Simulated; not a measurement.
## Cost against accuracy in the optics of Bi2Se3 (Paraguanajuatite)

Aim: to see which settings the spectrum of Bi2Se3 (Paraguanajuatite) depends on, and what each costs.

Method: DFT, PBE, plane-wave PAW, default files, scalar-relativistic, independent-particle optical response without local fields.

Report form: the programs' logs are mostly left out.

## Step 1: Starting point

Symmetry: R-3m, No. 166, trigonal system. Conventional cell: a = 4.143 Å, b = 4.143 Å, c = 28.636 Å, α = 90.00°, β = 90.00°, γ = 120.00°. Nearest to Bi lie 6 Se at 2.85 to 3.07 Å. Nearest to Se lie 3 Bi at 2.85 Å. Nearest to Se lie 6 Bi at 3.07 Å. Farther neighbours and most contacts between anions are not listed.

## Step 2: Spectrum

The spectrum is a sum over vertical transitions between filled and empty bands at the fixed density, so many empty bands are needed.

Input file input.yaml:

```yaml
crystal:
  lattice:
    - [2.0715, 1.1959810826, 9.5453333333]
    - [-2.0715, 1.1959810826, 9.5453333333]
    - [0.0, -2.3919621653, 9.5453333333]
  atoms:
    - { symbol: Bi, position: [0.5992, 0.5992, 0.5992] }
    - { symbol: Bi, position: [0.4008, 0.4008, 0.4008] }
    - { symbol: Se, position: [0.7883, 0.7883, 0.7883] }
    - { symbol: Se, position: [0.2117, 0.2117, 0.2117] }
    - { symbol: Se, position: [0.0, 0.0, 0.0] }
kpoints:
  mp_grid: { grid: [6, 6, 6] }
scf:
  occupations: { method: gaussian, width: 0.02 }
hamiltonian:
  xc: pbe
  pseudopotentials: { kind: paw }
output:
  optics:
    e_range: [0, 20]
    de: 0.05
    sigma: 0.1
    nscf_kmesh: { grid: [6, 6, 6] }
    bands: { spectra_wanted_up_to: 20 }
```

Started as:

```sh
dft run input.yaml --threads 4 --pin off --max-ram 8192MiB --backend cpu --events-out ev --progress --plain --runs-dir out
```

Elapsed: 4.3 min, on 4 threads of Arm Neoverse V1, shared host; peak memory 2 GiB; 17 min of CPU time.

This step gave:

| Item | Value |
| --- | --- |
| electronic dielectric constant ε∞, mean over x, y and z (by symmetry where fewer were run) | 23.69 |
| absorption onset, first axis (α over 10⁴ cm⁻¹, or the direct gap if that lies higher) | 0.6750 eV |
| main peak of Im epsilon, first axis | 2.224 eV |
| centre of weight of the strongest loss peak in the window | 17.55 eV |
| photocurrent from vertical transitions in a film 500 nm thick on a perfect mirror (two passes), AM1.5G, no front reflection, all carriers collected | 61.35 mA/cm² |
| least direct gap on the mesh | 0.2205 eV |
| bands summed | 108 |
| spectra valid up to | 28.97 eV |
| program's estimate of the k-sum error in Im epsilon | 0.3 % |
| electrons in the f-sum | 46.78 |

The Im ε by photon energy; read off at these points:

```tsv
photon energy (eV)	E ∥ x or y	E ∥ z
0.00	0	0
0.50	0.688	1.03
1.00	3.83	2.29
1.50	10.9	12.4
2.00	43.4	18.9
2.20	53.7	29.4
2.50	45.4	51.3
3.00	24.4	34.2
3.50	13.4	19.4
4.00	7.41	8.55
4.50	4.87	4.54
5.00	3.35	2.77
5.50	2.96	1.19
6.00	3.09	1.16
6.50	2.91	1.21
7.00	2.50	1.59
7.50	7.29	4.55
8.00	4.23	4.52
8.50	3.13	5.53
9.00	2.93	3.60
9.50	2.33	2.58
10.00	1.91	2.34
10.50	1.52	1.70
11.00	1.43	1.60
11.50	1.49	1.58
12.00	1.44	1.37
12.50	1.22	1.14
13.00	0.914	1.03
13.50	0.821	0.888
14.00	0.721	0.731
14.50	0.733	0.736
15.00	0.635	0.749
15.50	0.567	0.610
16.00	0.496	0.506
16.50	0.525	0.423
17.00	0.472	0.336
17.50	0.282	0.261
18.00	0.266	0.241
18.50	0.256	0.234
19.00	0.235	0.236
19.50	0.213	0.230
20.00	0.203	0.198
```

The Im ε (E ∥ x or y) has its highest peak at 2.2 eV. 

## Step 3: Functional LDA

The cell stays as it is, so only the potential changes with the functional.

This step: DFT, LDA, plane-wave PAW, default files, scalar-relativistic, independent-particle optical response without local fields.

input.yaml, as its differences from that of step 2:

```diff
@@ -16,3 +16,3 @@
 hamiltonian:
-  xc: pbe
+  xc: lda
   pseudopotentials: { kind: paw }
```

Elapsed: 4.4 min, on 4 threads; peak memory 2 GiB.

This step gave:

```
electronic dielectric constant ε∞, mean over x, y and z (by symmetry where fewer were run)                                                          : 26.88
absorption onset, first axis (α over 10⁴ cm⁻¹, or the direct gap if that lies higher)                                                               : 0.5496 eV
main peak of Im epsilon, first axis                                                                                                                 : 2.114 eV
centre of weight of the strongest loss peak in the window                                                                                           : 17.51 eV
photocurrent from vertical transitions in a film 500 nm thick on a perfect mirror (two passes), AM1.5G, no front reflection, all carriers collected : 64.53 mA/cm²
least direct gap on the mesh                                                                                                                        : 0.1009 eV
spectra valid up to                                                                                                                                 : 28.93 eV
program's estimate of the k-sum error in Im epsilon                                                                                                 : 0.31 %
```

The runs together, line E ∥ x or y. Table of Im ε, E ∥ x or y by photon energy; read off at these points:

```tsv
photon energy (eV)	base run	functional LDA
0.00	0	0
0.50	0.688	1.66
1.00	3.83	5.08
1.50	10.9	17.3
2.00	43.4	54.0
2.10	50.4	55.9
2.20	53.7	54.9
2.50	45.4	40.2
3.00	24.4	23.7
3.50	13.4	12.0
4.00	7.41	6.72
4.50	4.87	4.67
5.00	3.35	3.09
5.50	2.96	2.97
6.00	3.09	2.86
6.50	2.91	2.99
7.00	2.50	2.55
7.50	7.29	7.24
8.00	4.23	3.91
8.50	3.13	3.03
9.00	2.93	2.78
9.50	2.33	2.28
10.00	1.91	1.88
10.50	1.52	1.46
11.00	1.43	1.40
11.50	1.49	1.44
12.00	1.44	1.41
12.50	1.22	1.19
13.00	0.914	0.897
13.50	0.821	0.806
14.00	0.721	0.715
14.50	0.733	0.729
15.00	0.635	0.634
15.50	0.567	0.578
16.00	0.496	0.505
16.50	0.525	0.541
17.00	0.472	0.470
17.50	0.282	0.277
18.00	0.266	0.258
18.50	0.256	0.252
19.00	0.235	0.240
19.50	0.213	0.217
20.00	0.203	0.204
```

ε∞ goes from 23.7 to 26.9, the least direct gap goes from 0.221 to 0.101 eV, the onset goes from 0.675 to 0.550 eV and the main peak goes from 2.22 to 2.11 eV, at about the same cost.

## Step 4: Functional r2SCAN

r2SCAN is a meta-GGA; through the kinetic-energy density it tends to open gaps somewhat over a GGA.

This step: DFT, r2SCAN, plane-wave PAW, default files, scalar-relativistic, independent-particle optical response without local fields.

input.yaml, as its differences from that of step 3:

```diff
@@ -16,3 +16,3 @@
 hamiltonian:
-  xc: lda
+  xc: r2scan
   pseudopotentials: { kind: paw }
```

Run time: 5.1 min. Hardware: 4 threads; peak memory 2.4 GiB.

This step gave:

| Quantity | Value |
| --- | --- |
| electronic dielectric constant ε∞, mean over x, y and z (by symmetry where fewer were run) | 19.10 |
| absorption onset, first axis (α over 10⁴ cm⁻¹, or the direct gap if that lies higher) | 0.9634 eV |
| main peak of Im epsilon, first axis | 2.547 eV |
| photocurrent from vertical transitions in a film 500 nm thick on a perfect mirror (two passes), AM1.5G, no front reflection, all carriers collected | 51.41 mA/cm² |
| least direct gap on the mesh | 0.4898 eV |
| spectra valid up to | 30.37 eV |
| program's estimate of the k-sum error in Im epsilon | 0.27 % |
| electrons in the f-sum | 49.15 |

The Im ε, E ∥ x or y has structure finer than the step of the table below, so its rows give means over 1 eV, whole bins alone (the curve runs from 0 to 20 eV). Peaks (eV: height): base run 2.2: 53.7; functional r2SCAN 2.5: 47.4.

The runs together, line E ∥ x or y. Im ε, E ∥ x or y against photon energy; means over each step:

```tsv
photon energy (eV)	base run	functional r2SCAN
1	3.79	1.36
2	37.9	21.7
3	25.6	33.0
4	7.86	10.8
5	3.61	4.33
6	2.89	2.82
7	3.38	2.61
8	4.73	4.47
9	2.80	3.19
10	1.92	2.32
11	1.47	1.64
12	1.40	1.49
13	0.965	1.26
14	0.752	0.846
15	0.649	0.722
16	0.503	0.583
17	0.447	0.504
18	0.268	0.384
19	0.238	0.272
```

ε∞ goes from 23.7 to 19.1, the least direct gap goes from 0.221 to 0.490 eV, the onset goes from 0.675 to 0.963 eV and the main peak goes from 2.22 to 2.55 eV, at about the same cost.

## Step 5: Spin-orbit coupling

Spin-orbit coupling splits p, d and f bands, most on heavy atoms, and doubles the states to solve for.

This step: DFT, PBE, plane-wave PAW, default files, with spin-orbit coupling, independent-particle optical response without local fields.

input.yaml, as its differences from that of step 4:

```diff
@@ -16,4 +16,7 @@
 hamiltonian:
-  xc: r2scan
-  pseudopotentials: { kind: paw }
+  xc: pbe
+  pseudopotentials: { kind: paw_fr }
+magnetization:
+  noncollinear: true
+  spin_orbit: true
 output:
```

Run time: 18 min. Hardware: 4 threads; peak memory 5.3 GiB.

The run was cut off at the time limit after its SCF cycle had converged; no result of it is taken.

## Step 6: Cost and result

Missteps, static runs and runs along another axis are left out of this table.

Times are for 4 threads of Arm Neoverse V1, shared host. The series side by side:

```tsv
no.	run	least direct gap on the mesh (eV)	electronic dielectric constant ε∞, mean over x, y and z (by symmetry where fewer were run)	absorption onset, first axis (α over 10⁴ cm⁻¹, or the direct gap if that lies higher) (eV)	main peak of Im epsilon, first axis (eV)	time	memory (GiB)
1	spectrum	0.2205	23.69	0.6750	2.224	4.3 min	2.0
2	functional LDA	0.1009	26.88	0.5496	2.114	4.4 min	2.0
3	functional r2SCAN	0.4898	19.10	0.9634	2.547	5.1 min	2.4
```

## Step 7: What came out

```
electronic dielectric constant ε∞, mean over x, y and z (by symmetry where fewer were run) (independent particles)                                  : 23.7
absorption onset, first axis (α over 10⁴ cm⁻¹, or the direct gap if that lies higher)                                                               : 0.675 eV
main peak of Im epsilon, first axis                                                                                                                 : 2.22 eV
centre of weight of the strongest loss peak in the window, first axis                                                                               : 17.5 eV
photocurrent from vertical transitions in a film 500 nm thick on a perfect mirror (two passes), AM1.5G, no front reflection, all carriers collected : 61.3 mA/cm²
```

ε∞ moves most in “functional r2SCAN” (-19 %) and “functional LDA” (+13 %). The absorption coefficient passes 10⁴ cm⁻¹ only at 0.67 eV, 0.45 eV above the least direct gap: the lowest transitions are weak or forbidden for this polarisation, or few states take part. Across the runs of step 6 the least direct gap on the mesh runs from 0.101 eV (functional LDA) to 0.490 eV (functional r2SCAN). Excitons and phonon-assisted transitions are missing, and so are local fields; PBE gaps are as a rule too small, which pulls the onset down and ε∞ up, while the missing spin-orbit coupling works the other way with such heavy atoms. In the base run ε includes the program's bounded estimate of what the bands above those summed add. Spin-orbit coupling is left out of the base run although heavy atoms are present. Besides steps told in other documents, this task had 1 step that ran out of time; those not told in a step above aren't shown.

[Logs are printed without paths, hosts, clocks, repeated set-up lines and the standing remarks that a program may print on its own settings, such as how far it seeks lower states.]

[Hosts, paths, dates, database ids (printed as entryN), source tags and the programs' standing remarks are cut or masked in the printed files.]
